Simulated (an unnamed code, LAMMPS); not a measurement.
# Amorphous Hg32S25Se7 (64 atoms): cost and accuracy of settings

One fixed geometry of amorphous Hg32S25Se7 (64 atoms) is solved on a ladder of settings. A setting counts as converged where the r.m.s. difference of forces stays under 1 % of the r.m.s. force.

Program: the unnamed code. Level of theory: Kohn-Sham DFT, PBE, PAW (set soft_2, large core), plane waves. Results are calculated unless marked as measured.

Report form: the programs' logs are mostly left out.

### Step 1. Starting point

The cell holds 64 atoms: 32 Hg, 25 S and 7 Se. Its edges and angles: a = 12.097 Å, b = 12.097 Å, c = 12.097 Å, α = 90.0°, β = 90.0°, γ = 90.0°. 64 atoms (32 Hg, 25 S, 7 Se) placed at random at 7.29 g/cm³, melted at 2500 K for 10 ps at fixed volume with the Stillinger-Weber II-VI potential (Zhou et al., Phys. Rev. B 88, 085309 (2013)). Quenched from 2500 K to 300 K at 5 K/ps and fixed volume, held 5 ps.

What the set-up can't give: The quench rate of 5 K/ps is many orders above laboratory rates, so the cell is likely richer in defects and strain than a real sample. The starting topology of bonds comes from the classical model, and needn't be the one that DFT or experiment would give. Only the Γ point is sampled, in a cell whose shortest periodic width is 12 Å. No spin–orbit coupling is included, so levels derived from the heavy atoms are approximate.

### Step 2. Making the structure

A classical potential supplies the starting structure, since it reaches far longer times than DFT.

This step: classical MD, Stillinger-Weber II-VI potential (Zhou et al., Phys. Rev. B 88, 085309 (2013)) (LAMMPS 22 Jul 2025 - Update 4).

The input, in.lmp:

```
# melt-quench of Hg32S25Se7
units metal
atom_style atomic
boundary p p p
region box block 0 12.0967 0 12.0967 0 12.0967
create_box 3 box
mass 1 200.5920   # Hg
mass 2 32.0600   # S
mass 3 78.9710   # Se
create_atoms 1 random 32 422711 NULL overlap 2.18 maxtry 2000
create_atoms 2 random 25 422718 NULL overlap 2.18 maxtry 2000
create_atoms 3 random 7 422725 NULL overlap 2.18 maxtry 2000
pair_style sw
pair_coeff * * CdTeZnSeHgS0.sw Hg S Se
neigh_modify delay 0 every 1 check yes
thermo_style custom step time temp pe press density
thermo_modify norm yes
timestep 0.001
thermo 100
min_style cg
minimize 1e-4 1e-4 200 2000
reset_timestep 0
velocity all create 2500 422712 mom yes dist gaussian
fix lim all nve/limit 0.05
fix lan all langevin 2500 2500 0.1 422713 zero yes
thermo 500
run 1000 post no
unfix lim
unfix lan
thermo 1666
fix md all nvt temp 2500 2500 0.1
run 10000 post no
unfix md
thermo 44000
fix md all nvt temp 2500 300 0.1
run 440000 post no
unfix md
thermo 2500
fix md all nvt temp 300 300 0.1
run 5000 post no
unfix md
write_dump all custom glass.dump id type xs ys zs modify sort id
```

On the command line:

```console
$ lmp -in in.lmp -log none -nocite
```

### Step 3. Plane-wave single point

This run is the reference for what follows, at a cutoff of 420 eV.

The input, input.yaml:

```yaml
crystal:
  lattice:
    - [12.0967, 0.0, 0.0]
    - [0.0, 12.0967, 0.0]
    - [0.0, 0.0, 12.0967]
  atoms:
    - { symbol: Hg, position: [0.79257, 0.98205, 0.49535] }
    - { symbol: Hg, position: [0.7767, 0.14351, 0.24672] }
    - { symbol: Hg, position: [0.57102, 0.42399, 0.38244] }
    - { symbol: Hg, position: [0.15611, 0.4446, 0.50855] }
    - { symbol: Hg, position: [0.15594, 0.29503, 0.84272] }
    - { symbol: Hg, position: [0.35485, 0.28542, 0.61634] }
    - { symbol: Hg, position: [0.72152, 0.16062, 0.94646] }
    - { symbol: Hg, position: [0.87401, 0.91701, 0.7381] }
[... 52 atom lines left out ...]
    - { symbol: Se, position: [0.56532, 0.99826, 0.97882] }
    - { symbol: Se, position: [0.05168, 0.80995, 0.77378] }
    - { symbol: Se, position: [0.33707, 0.73973, 0.77494] }
    - { symbol: Se, position: [0.38445, 0.82419, 0.14588] }
kpoints:
  mp_grid: { grid: [1, 1, 1] }
hamiltonian:
  xc: pbe
  pseudopotentials: { kind: paw, core: large }
scf:
  occupations: { method: gaussian, width: 0.05 }
output:
  forces: true
  stress: true
  populations: true
  dos:
    method: { smearing: { sigma: 0.08 } }
    de: 0.1
    projected: { site_lists: { Hg: [Hg], S: [S], Se: [Se] } }
  eigenvalues: true
  write_density: true
  write_potential: true
  volumetric_format: npy
  elf: true
```

On the command line:

```console
$ dft run input.yaml --threads 4 --pin off --max-ram 8192MiB --backend cpu --events-out ev --progress --plain --runs-dir out
```

It took 36 s on 4 threads of AMD EPYC 7R13 (Zen 3), shared host; peak memory 2.2 GiB.

The program notes that potentials were chosen by core size.

The run gave:

```yaml
free_energy: -392870.6831 eV
free_energy_per_atom: -6138.6044 eV/atom
scf_cycles: 14
pressure: 1.379 GPa
r_m_s_force_component: 0.4884 eV/Å
longest_force: 1.596 eV/Å
fermi_energy: 6.164 eV
levels_partly_filled_by_over_2_per_cent: 2
spilling_of_the_projection: 0.01079
```

The r.m.s. force component of 0.49 eV/Å and the pressure of 1.4 GPa set the scale for the differences below.

### Step 4. Small-core PAW

The potentials are swapped, which tests an error that a higher cutoff doesn't remove. The valence count goes from 576 to 902 electrons, so the frozen core changes too.

This step: Kohn-Sham DFT, PBE, PAW (set soft_2), plane waves (unnamed code).

input.yaml, the sections that differ from step 3:

```yaml
hamiltonian:
  xc: pbe
  pseudopotentials: { kind: paw }
output:
  forces: true
  stress: true
  populations: intrinsic
  dos:
    method: { smearing: { sigma: 0.1 } }
    de: 0.1
    projected: { site_lists: { Hg: [Hg], S: [S], Se: [Se] } }
  eigenvalues: true
# crystal, kpoints, scf: as in step 3
```

Run time: 35 s. Hardware: 4 threads; peak memory 2.9 GiB; 2.1 min of CPU time.

Forces differ from the reference by 1.3 meV/Å r.m.s., 0.27 % of their size.

### Step 5. Cutoff 600 eV

The basis is enlarged, to see how much basis error the reference still holds. It goes from 420 to 600 eV.

This step: Kohn-Sham DFT, PBE, PAW (set soft_2, large core), plane waves (unnamed code).

input.yaml, the sections that differ from step 4:

```yaml
hamiltonian:
  xc: pbe
  pseudopotentials: { kind: paw, core: large }
output:
  forces: true
  stress: true
  populations: true
  dos:
    method: { smearing: { sigma: 0.08 } }
    de: 0.1
    projected: { site_lists: { Hg: [Hg], S: [S], Se: [Se] } }
  eigenvalues: true
basis:
  ecutwfc: "600 eV"
# crystal, kpoints, scf: as in step 4
```

The job ended after 39 s (4 threads; peak memory 3.4 GiB; 2.4 min of CPU time).

Forces differ from the reference by 0.29 meV/Å r.m.s., 0.059 % of their size, well within a tolerance of 1 %; the energy by -1.1 meV/atom.

### Step 6. R2SCAN+rVV10 (small core, 500 eV)

The model changes to r2SCAN+rVV10: the semilocal functional is swapped along with the treatment of dispersion, so the differences belong to both. Besides, the potentials change from large to small cores and the cutoff goes from 420 to 500 eV.

This step: Kohn-Sham DFT, r2SCAN+rVV10, PAW (set soft_2), plane waves (unnamed code).

input.yaml, the sections that differ from step 5:

```yaml
hamiltonian:
  xc: r2scan
  dispersion: rvv10
output:
  forces: true
  stress: true
  populations: intrinsic
  dos:
    method: { smearing: { sigma: 0.15 } }
    de: 0.1
    projected: { site_lists: { Hg: [Hg], S: [S], Se: [Se] } }
  eigenvalues: true
# crystal, kpoints, scf: as in step 5
# basis: removed
```

Wall time 3.3 min (4 threads); peak memory 6.6 GiB; 13 min of CPU time.

Keys that differ from the reference: hamiltonian.dispersion = "rvv10", hamiltonian.pseudopotentials.core removed, hamiltonian.pseudopotentials.kind removed and hamiltonian.xc = "r2scan".

Forces differ from the reference by 74 meV/Å r.m.s., 15 % of their size; the pressure by -2.5 GPa. It took 3.3 min and 13 cycles; the reference's time can't be set against it, since the two runs asked for unlike analyses.

### Step 7. Support functions medium

With localised support functions most steps grow linearly with size, though the diagonalisation grows faster unless the density matrix is cut; this run measures error and cost at this size.

This step: Kohn-Sham DFT, PBE, PAW (set soft_2, large core), localised support functions (medium) (unnamed code).

input.yaml, the sections that differ from step 6:

```yaml
hamiltonian:
  xc: pbe
  pseudopotentials: { kind: paw, core: large }
scf:
  occupations: { method: gaussian, width: 0.05 }
  eigensolver: { kind: { support_functions: { accuracy: medium } } }
  max_iter: 150
output:
  forces: true
  stress: true
  populations: true
  dos:
    method: { smearing: { sigma: 0.15 } }
    de: 0.1
    projected: { site_lists: { Hg: [Hg], S: [S], Se: [Se] } }
# crystal, kpoints: as in step 6
```

The job ended after 2.5 min (4 threads; peak memory 3.2 GiB; 9.7 min of CPU time).

The program notes that the band table was not solved further than the SCF left it and it switched symmetry off.

Keys that differ from the reference: support_functions.accuracy = "medium" and scf.max_iter = 150.

Forces differ from the reference by 0.86 meV/Å r.m.s., 0.18 % of their size, well within a tolerance of 1 %; the energy by -1.5 meV/atom. It took 2.5 min and 19 cycles; the reference's time can't be set against it, since the two runs asked for unlike analyses.

### Step 8. Functional BLYP

BLYP pairs Becke exchange with LYP correlation, a common choice for molecules and liquids; it tends to underbind solids.

This step: Kohn-Sham DFT, BLYP, PAW (set soft_2, large core), plane waves (unnamed code).

input.yaml, the sections that differ from step 7:

```yaml
hamiltonian:
  xc: blyp
  pseudopotentials: { kind: paw, core: large }
scf:
  occupations: { method: gaussian, width: 0.05 }
output:
  forces: true
  stress: true
  populations: intrinsic
  dos:
    method: { smearing: { sigma: 0.15 } }
    de: 0.1
    projected: { site_lists: { Hg: [Hg], S: [S], Se: [Se] } }
  eigenvalues: true
# crystal, kpoints: as in step 7
```

Run time: 25 s. Hardware: 4 threads; peak memory 2.1 GiB.

Forces differ from the reference by 96 meV/Å r.m.s., 20 % of their size; the pressure by +3.6 GPa.

### Step 9. Support functions high

The cell is solved in localised support functions.

This step: Kohn-Sham DFT, PBE, PAW (set soft_2, large core), localised support functions (high) (unnamed code).

input.yaml, the sections that differ from step 8:

```yaml
hamiltonian:
  xc: pbe
  pseudopotentials: { kind: paw, core: large }
scf:
  occupations: { method: gaussian, width: 0.05 }
  eigensolver: { kind: { support_functions: { accuracy: high } } }
  max_iter: 150
output:
  forces: true
  stress: true
  populations: true
  dos:
    method: { smearing: { sigma: 0.08 } }
    de: 0.1
    projected: { site_lists: { Hg: [Hg], S: [S], Se: [Se] } }
# crystal, kpoints: as in step 8
```

It took 2.7 s on 4 threads; peak memory 0.51 GiB.

The run ended with an error.

The program's message: “Error: memory limit exceeded: the `scf loop` phase needs 12.15 GiB against the run's memory maximum of 8.00 GiB; largest carriers: support functions 8.86 GiB, kept support functions 1.50 GiB, density …”

The refusal is over memory: the job needs 12.15 GiB where 8.00 GiB were allowed.

### Step 10. Support functions high

After the refusal for memory the run is tried again with basis.xc_grid typed, in the hope of saving memory. Against the reference, the basis becomes support functions and the exchange-correlation grid changes.

input.yaml: that of step 9 with these lines changed.

```diff
@@ -24 +24,3 @@
     projected: { site_lists: { Hg: [Hg], S: [S], Se: [Se] } }
+basis:
+  xc_grid: 1
```

Run time: 2.7 s. Hardware: 4 threads; peak memory 0.51 GiB.

The run ended with an error.

The program's message: “Error: memory limit exceeded: the `scf loop` phase needs 12.11 GiB against the run's memory maximum of 8.00 GiB; largest carriers: support functions 8.86 GiB, kept support functions 1.50 GiB, density …”

The refusal is over memory: the job needs 12.11 GiB where 8.00 GiB were allowed.

### Step 11. A changed input

The input is spoilt on purpose; the run shows how that looks.

This step: Kohn-Sham DFT, PBE, PAW (set soft_2, large core), plane waves (unnamed code).

input.yaml, the sections that differ from step 10:

```yaml
scf:
  occupations: { method: gaussian, width: 0.05 }
  max_iter: 80
output:
  forces: true
basis:
  ecutwfc: "520 ev"
# crystal, kpoints, hamiltonian: as in step 10
```

Wall time 0.03 s (4 threads); peak memory 0.031 GiB.

The run ended with an error.

The program's message: “Error: YAML parse error: error: line 82 column 12: unknown unit factor `ev` — a unit is read by its exact case: `eV` is a unit here, `ev` is not”

The fault in the input: a cutoff in the wrong unit (basis.ecutwfc = "520 ev"). The fix is to take out basis.ecutwfc.

### Step 12. Changed: basis.ecutwfc = "29.4 Ry" and hamiltonian.dispersion = "d3bjatm"

Changed here: basis.ecutwfc = "29.4 Ry" and hamiltonian.dispersion = "d3bjatm".

This step: Kohn-Sham DFT, PBE+D3(BJ) with three-body term, PAW (set soft_2, large core), plane waves (unnamed code).

input.yaml, the sections that differ from step 11:

```yaml
hamiltonian:
  xc: pbe
  pseudopotentials: { kind: paw, core: large }
  dispersion: d3bjatm
scf:
  occupations: { method: gaussian, width: 0.05 }
output:
  forces: true
  stress: true
  populations: true
  dos:
    method: { smearing: { sigma: 0.1 } }
    de: 0.1
    projected: { site_lists: { Hg: [Hg], S: [S], Se: [Se] } }
  eigenvalues: true
basis:
  ecutwfc: "29.4 Ry"
# crystal, kpoints: as in step 11
```

Elapsed: 18 s, on 4 threads; peak memory 2 GiB.

The program notes that the cutoff lies under the one recommended for these potentials.

Forces differ from the reference by 9.3 meV/Å r.m.s., 1.9 % of their size; the pressure by -1.7 GPa.

Runs without a result: support functions high (refused); support functions high (refused).

### Step 13. The ladder side by side

Each row is set against the plane-wave reference (Kohn-Sham DFT, PBE, PAW (set soft_2, large core), plane waves; r.m.s. force component 0.488 eV/Å). Energies are set beside the reference only for runs with its functional, potentials and electron count. The program adds a Pulay correction for the finite basis to its stress, so pressure follows the cutoff otherwise than in a code without one. Times are for 4 threads of AMD EPYC 7R13 (Zen 3), shared host. The reference's time includes ELF and grids, which some other runs skip.

```csv
run,"Δ force, r.m.s. (meV/Å)",share of r.m.s. force (%),Δ energy (meV/atom),Δ pressure (GPa),cycles,time,host memory (GiB)
reference,-,-,-,-,14,36 s,2.2
small-core PAW,1.34,0.274,-,0.0132,12,35 s,2.9
cutoff 600 eV,0.288,0.0589,-1.05,-0.004,14,39 s,3.4
"r2SCAN+rVV10 (small core, 500 eV)",74.2,15.2,-,-2.51,13,3.3 min,6.6
support functions medium,0.864,0.177,-1.46,0.0076,19,2.5 min,3.2
functional BLYP,96.0,19.6,-,3.58,14,25 s,2.1
basis.ecutwfc = "29.4 Ry" and hamiltonian.dispersion = "d3bjatm",9.31,1.91,-,-1.69,14,18 s,2.0
```

(Part 1 of 2 ends here.)

[Logs are printed without paths, hosts, clocks, repeated set-up lines and the standing remarks that a program may print on its own settings, such as how far it seeks lower states.]

[Hosts, paths, dates, database ids (printed as entryN), source tags and the programs' standing remarks are cut or masked in the printed files.]
